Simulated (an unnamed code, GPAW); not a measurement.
# Accuracy in the optics of NaTaS3 (model structure)

Settings are changed, step by step, from a base run on NaTaS3 (model structure). The structure is a model built here, which may or may not match a known phase. It was built so: All K replaced by Na and O replaced by S in the Pm-3m structure of KTaO3. The cell is first relaxed with the unnamed code.

Method: DFT, PBE, plane-wave PAW (GPAW data sets), scalar-relativistic, RPA, optical limit, in GPAW 26.7.0.

This is a report of a sequence of runs, with most program output left out.

## 1. Set-up

It takes space group Pm-3m (No. 221, cubic). The conventional cell has a = 4.491 Å, b = 4.491 Å, c = 4.491 Å, α = 90.00°, β = 90.00°, γ = 90.00°. Ta has 6 S at 2.25 Å nearest. Nearest to S lie 2 Ta at 2.25 Å and 4 Na at 3.18 Å. Nearest to Na lie 12 S at 3.18 Å. All K replaced by Na and O replaced by S in the Pm-3m structure of KTaO3. Farther neighbours and most contacts between anions are not listed.

## 2. Relaxation

The structure was built or cut out here, so it is relaxed before any spectrum is computed.

This step: DFT, PBE, plane-wave PAW, default files, scalar-relativistic, relaxation (unnamed code).

input.yaml

```yaml
crystal:
  lattice:
    - [4.49120298, 0.0, 0.0]
    - [0.0, 4.49120298, 0.0]
    - [0.0, 0.0, 4.49120298]
  atoms:
    - { symbol: Ta, position: [0.0, 0.0, 0.0] }
    - { symbol: S, position: [0.0, 0.0, 0.5] }
    - { symbol: S, position: [0.0, 0.5, 0.0] }
    - { symbol: S, position: [0.5, 0.0, 0.0] }
    - { symbol: Na, position: [0.5, 0.5, 0.5] }
kpoints:
  mp_grid: { grid: [5, 5, 5] }
scf:
  occupations: { method: fermi_dirac, width: 0.05 }
hamiltonian:
  xc: pbe
output:
  forces: true
  stress: true
relax:
  f_tol: 0.02
  max_steps: 50
  cell: {}
```

Started as:

```
dft run input.yaml --threads 1 --pin off --max-ram 4096MiB --backend cpu --events-out ev --progress --plain --runs-dir out
```

Elapsed: 12 s, on 1 thread of Intel Xeon 6975P-C (Granite Rapids), shared host; peak memory 0.43 GiB.

Relaxation path:

```
step  energy less that of the first step (eV)  largest force component (eV/Å)  pressure (GPa)  volume (Å³)
   1                                   0.0000                          0.0000           29.12        90.59
   2                                  -1.4819                          0.0000            7.44       104.50
   3                                  -1.6446                          0.0000            1.83       110.30
   4                                  -1.6567                          0.0000           -0.33       113.04
   5                                  -1.6572                          0.0000           -0.01       112.61
  6*                                  -1.6635                          0.0000            0.06       112.61
   7                                  -1.6635                          0.0000            0.00       112.69
  8*                                  -1.6635                          0.0000            0.00       112.69
```

Relaxation steps marked * repeat the geometry before them on a plane-wave basis chosen anew for their cell, so energy and pressure can jump there.

Forces are held to the 48 operations that the run works with; a distortion that breaks them can't arise in this run.

```
conventional cell, symmetrised  before  after   change
                         a (Å)   4.491  4.830   +7.5 %
                         b (Å)   4.491  4.830   +7.5 %
                         c (Å)   4.491  4.830   +7.5 %
              volume (Å³/atom)   18.12  22.54  +24.4 %
```

The relaxed structure:

```cif
data_structure
_symmetry_space_group_name_H-M 'P 1'
_symmetry_Int_Tables_number 1
_cell_length_a 4.8301
_cell_length_b 4.8301
_cell_length_c 4.8301
_cell_angle_alpha 90.000
_cell_angle_beta 90.000
_cell_angle_gamma 90.000
_cell_volume 112.69
loop_
_atom_site_label
_atom_site_type_symbol
_atom_site_fract_x
_atom_site_fract_y
_atom_site_fract_z
_atom_site_occupancy
Ta1 Ta 0.00000 0.00000 0.00000 1
S2 S 0.00000 0.00000 0.50000 1
S3 S 0.00000 0.50000 0.00000 1
S4 S 0.50000 0.00000 0.00000 1
Na5 Na 0.50000 0.50000 0.50000 1
```

The relaxation ends with a pressure of 0.00 GPa.

## 3. Ground state

First the ground state: is it a metal or has it a gap?

This step: DFT, PBE, plane-wave PAW (GPAW data sets), scalar-relativistic, ground state (GPAW 26.7.0).

gs.py

```python
from ase import Atoms
from ase.dft.bandgap import bandgap
from gpaw import GPAW, PW, FermiDirac

atoms = Atoms(['Ta', 'S', 'S', 'S', 'Na'],
              cell=[[4.830143992000, 0.000000000000, 0.000000000000],
                    [0.000000000000, 4.830143992000, 0.000000000000],
                    [0.000000000000, 0.000000000000, 4.830143992000]],
              scaled_positions=[[0.000000000000, 1.000000000000, 1.000000000000],
                                [1.000000000000, 0.000000000000, 0.500000000000],
                                [1.000000000000, 0.500000000000, 1.000000000000],
                                [0.500000000000, 1.000000000000, 0.000000000000],
                                [0.500000000000, 0.500000000000, 0.500000000000]],
              pbc=[True, True, True])
atoms.calc = GPAW(mode=PW(500), xc='PBE', kpts={'size': (5, 5, 5), 'gamma': True},
                  occupations=FermiDirac(0.05), maxiter=150, txt='gs.txt')
print('energy (eV)', atoms.get_potential_energy())
print('Fermi level (eV)', atoms.calc.get_fermi_level())
print('valence electrons', atoms.calc.get_number_of_electrons())
print('gap (eV)', bandgap(atoms.calc, output=None)[0])
print('direct gap (eV)', bandgap(atoms.calc, direct=True, output=None)[0])
atoms.calc.write('gs.gpw')
```

Started as:

```
OMP_NUM_THREADS=1 python gs.py
```

This step gave:

| Quantity | Value |
| --- | --- |
| energy | -27.76 eV |
| Fermi energy | 4.279 eV |
| electrons | 38 |

There are states at the Fermi level within the smearing, so the occupations stay smeared and the carriers get a Drude term.

## 4. Bands for the response

At the fixed density, many empty bands are solved on the mesh of the response, since the spectrum sums over them.

This step: DFT, PBE, plane-wave PAW (GPAW data sets), scalar-relativistic, bands at fixed density (GPAW 26.7.0).

nscf.py

```python
from ase.dft.bandgap import bandgap
from gpaw import GPAW, FermiDirac

calc = GPAW('gs.gpw').fixed_density(kpts={'size': (8, 8, 8), 'gamma': True}, nbands=63, convergence={'bands': 57},
                                    occupations=FermiDirac(0.05), txt='nscf.txt')
print('gap (eV)', bandgap(calc, output=None)[0])
print('direct gap (eV)', bandgap(calc, direct=True, output=None)[0])
print('top band over the Fermi level (eV)', min(calc.get_eigenvalues(kpt=k)[56] for k in range(len(calc.get_ibz_k_points()))) - calc.get_fermi_level())
calc.write('full.gpw', mode='all')
```

Started as:

```
OMP_NUM_THREADS=1 python nscf.py
```

## 5. Dielectric function, RPA

Local fields let the induced charge screen the field inside the cell, which as a rule lowers ε, most along directions where the density is uneven.

This step: DFT, PBE, plane-wave PAW (GPAW data sets), scalar-relativistic, RPA, optical limit (GPAW 26.7.0).

df.py

```python
from gpaw.response.df import DielectricFunction

df = DielectricFunction('full.gpw', frequencies={'type': 'nonlinear', 'domega0': 0.03, 'omega2': 8},
                        ecut=30,
                        eta=0.2,
                        nbands=57,
                        rate=0.1,
                        txt='df.txt')
for direction in ['x']:
    df.get_dielectric_function(xc='RPA', direction=direction, filename=f'df_{direction}.csv')
```

Started as:

```
OMP_NUM_THREADS=1 python df.py
```

The Im ε, E ∥ x has structure finer than the step of the table below, so its rows give means over 0.5 eV, whole bins alone (the curve runs from 0.305 to 15.0 eV). Peaks (eV: height): 1.52: 16.9, 2.43: 12.1.

Sum at mesh points, not converged in k. Im ε, E ∥ x against photon energy; means over each step:

```
photon energy (eV)  Im ε, E ∥ x
               1.0         4.40
               1.5         12.9
               2.0         7.41
               2.5         11.5
               3.0         7.48
               3.5         4.28
               4.0         3.47
               4.5         3.00
               5.0         2.95
               5.5         2.98
               6.0         4.12
               6.5         3.57
               7.0         4.26
               7.5         3.67
               8.0         2.93
               8.5         2.70
               9.0         2.72
               9.5         2.44
              10.0         1.95
              10.5         1.51
              11.0         1.44
              11.5         1.31
              12.0         1.18
              12.5         1.14
              13.0         1.04
              13.5        0.966
              14.0         1.01
              14.5         1.09
```

## 6. A changed input

In this try the input is made faulty on purpose, to show what that does.

df.py, as its differences from that of step 5:

```diff
@@ -4,3 +4,3 @@
                         ecut=30,
-                        eta=0.2,
+                        eta=0.005,
                         nbands=57,
```

Started as:

```
OMP_NUM_THREADS=1 python df.py
```

The run finished. A setting was moved off its sound value on purpose, so it serves as a test and not as the result.

The fault put into the input: a broadening far under the mesh's level spacing.

The cure is to go back to the base run's input.

The Im ε has structure finer than the step of the table below, so its rows give means over 0.5 eV, whole bins alone (the curve runs from 0.305 to 15.0 eV). Peaks (eV: height): sound run 1.52: 16.9, 2.43: 12.1; this run 1.52: 96.2, 2.36: 35.0, 2.47: 27.3, 2.74: 22.6, 3.76: 13.2.

The runs together. Im ε against photon energy; means over each step:

```
photon energy (eV)  sound run  this run
               1.0       4.40      1.37
               1.5       12.9      20.8
               2.0       7.41      1.83
               2.5       11.5      17.0
               3.0       7.48      7.51
               3.5       4.28      3.27
               4.0       3.47      3.39
               4.5       3.00      2.94
               5.0       2.95      2.93
               5.5       2.98      2.24
               6.0       4.12      5.01
               6.5       3.57      2.96
               7.0       4.26      5.08
               7.5       3.67      4.12
               8.0       2.93      2.63
               8.5       2.70      2.66
               9.0       2.72      3.00
               9.5       2.44      2.47
              10.0       1.95      1.89
              10.5       1.51      1.26
              11.0       1.44      1.46
              11.5       1.31      1.29
              12.0       1.18      1.12
              12.5       1.14      1.15
              13.0       1.04     0.973
              13.5      0.966     0.910
              14.0       1.01     0.984
              14.5       1.09      1.13
```

## 7. Tetrahedron sum

Tetrahedron integration interpolates energies linearly between mesh points.

df.py, as its differences from that of step 6:

```diff
@@ -4,4 +4,5 @@
                         ecut=30,
-                        eta=0.005,
+                        eta=0.2,
                         nbands=57,
+                        integrationmode='tetrahedron integration',
                         rate=0.1,
```

Started as:

```
OMP_NUM_THREADS=1 python df.py
```

The tetrahedron sum gives smoother curves; where it departs from the point sum, at least one of the two isn't converged on this mesh.

The Im ε has structure finer than the step of the table below, so its rows give means over 0.5 eV, whole bins alone (the curve runs from 0.305 to 15.0 eV). Peaks (eV: height): base run 1.52: 16.9, 2.43: 12.1; tetrahedron sum 1.66: 11.1, 2.59: 11.4, 6.93: 4.23.

The runs together. The Im ε by photon energy; means over each step:

```
photon energy (eV)  base run  tetrahedron sum
               1.0      4.40             6.34
               1.5      12.9             9.65
               2.0      7.41             9.49
               2.5      11.5             10.8
               3.0      7.48             8.16
               3.5      4.28             4.87
               4.0      3.47             3.53
               4.5      3.00             3.03
               5.0      2.95             2.85
               5.5      2.98             3.13
               6.0      4.12             3.92
               6.5      3.57             4.09
               7.0      4.26             4.16
               7.5      3.67             3.69
               8.0      2.93             3.28
               8.5      2.70             3.03
               9.0      2.72             2.61
               9.5      2.44             2.31
              10.0      1.95             1.99
              10.5      1.51             1.68
              11.0      1.44             1.50
              11.5      1.31             1.34
              12.0      1.18             1.21
              12.5      1.14             1.15
              13.0      1.04             1.08
              13.5     0.966            0.978
              14.0      1.01             1.01
              14.5      1.09             1.10
```

## 8. Fewer bands

Transitions reach only as high as the empty bands summed, and the bands left out also lower the static response.

df.py, as its differences from that of step 7:

```diff
@@ -5,4 +5,3 @@
                         eta=0.2,
-                        nbands=57,
-                        integrationmode='tetrahedron integration',
+                        nbands=31,
                         rate=0.1,
```

Started as:

```
OMP_NUM_THREADS=1 python df.py
```

The runs together. Im ε against photon energy; read off at these points:

```
photon energy (eV)  base run  fewer bands
              0.50      10.6         10.6
              1.00      3.79         3.73
              1.50      16.5         16.1
              2.00      6.21         6.07
              2.43      12.1         11.8
              2.50      11.9         11.7
              3.00      7.36         7.42
              3.50      4.18         4.18
              4.00      3.37         3.37
              4.50      3.20         3.16
              5.00      3.12         3.09
              5.50      2.77         2.70
              6.00      4.45         4.42
              6.50      3.53         3.55
              7.00      4.42         4.51
              7.50      3.68         3.81
              8.00      2.86            -
              8.50      2.66            -
              9.00      2.78            -
              9.50      2.45            -
             10.00      1.95            -
             10.50      1.49            -
             11.00      1.46            -
             11.50      1.32            -
             12.00      1.18            -
             12.50      1.15            -
             13.00      1.05            -
             13.50     0.970            -
             14.00      1.01            -
             14.50      1.10            -
```

The most distinct maxima of the Im ε (base run) lie at 1.52 and 2.43 eV, the highest at 1.52 eV. 

## 9. Summary of results

What this shows: The carriers' damping of 0.1 eV is typed, not computed; it shapes the response at the lowest energies. The run has no spin polarisation; magnetic order or correlation, untested here, could change the spectrum. Spin-orbit coupling is left out although heavy atoms are present. The cell grew by 24 % in the relaxation, which can come from the guessed start or, where layers or molecules are weakly bound, from the missing dispersion term; a larger cell lowers ε. In this version of GPAW the matrix elements of the optical limit are incomplete, which can lower ε − 1 by up to a tenth where first-row anions or d states rule, and shift it by more in d metals. GPAW's carrier term has the form −ωp²/(ω + i·rate)², which damps like twice the rate and fails at low energy, so the curves leave the lowest energies out. In the base run the sum runs over mesh points 0.16 Å⁻¹ apart with no interpolation, so peaks are partly noise of the mesh, and the Drude plasma energy, a sum over the Fermi surface, isn't converged.

[Machine, clock and banner lines and Python warnings are left out of the logs.]

[Logs are printed without paths, hosts, clocks, repeated set-up lines and the standing remarks that a program may print on its own settings, such as how far it seeks lower states.]

[Hosts, paths, dates, database ids (printed as entryN), source tags and the programs' standing remarks are cut or masked in the printed files.]
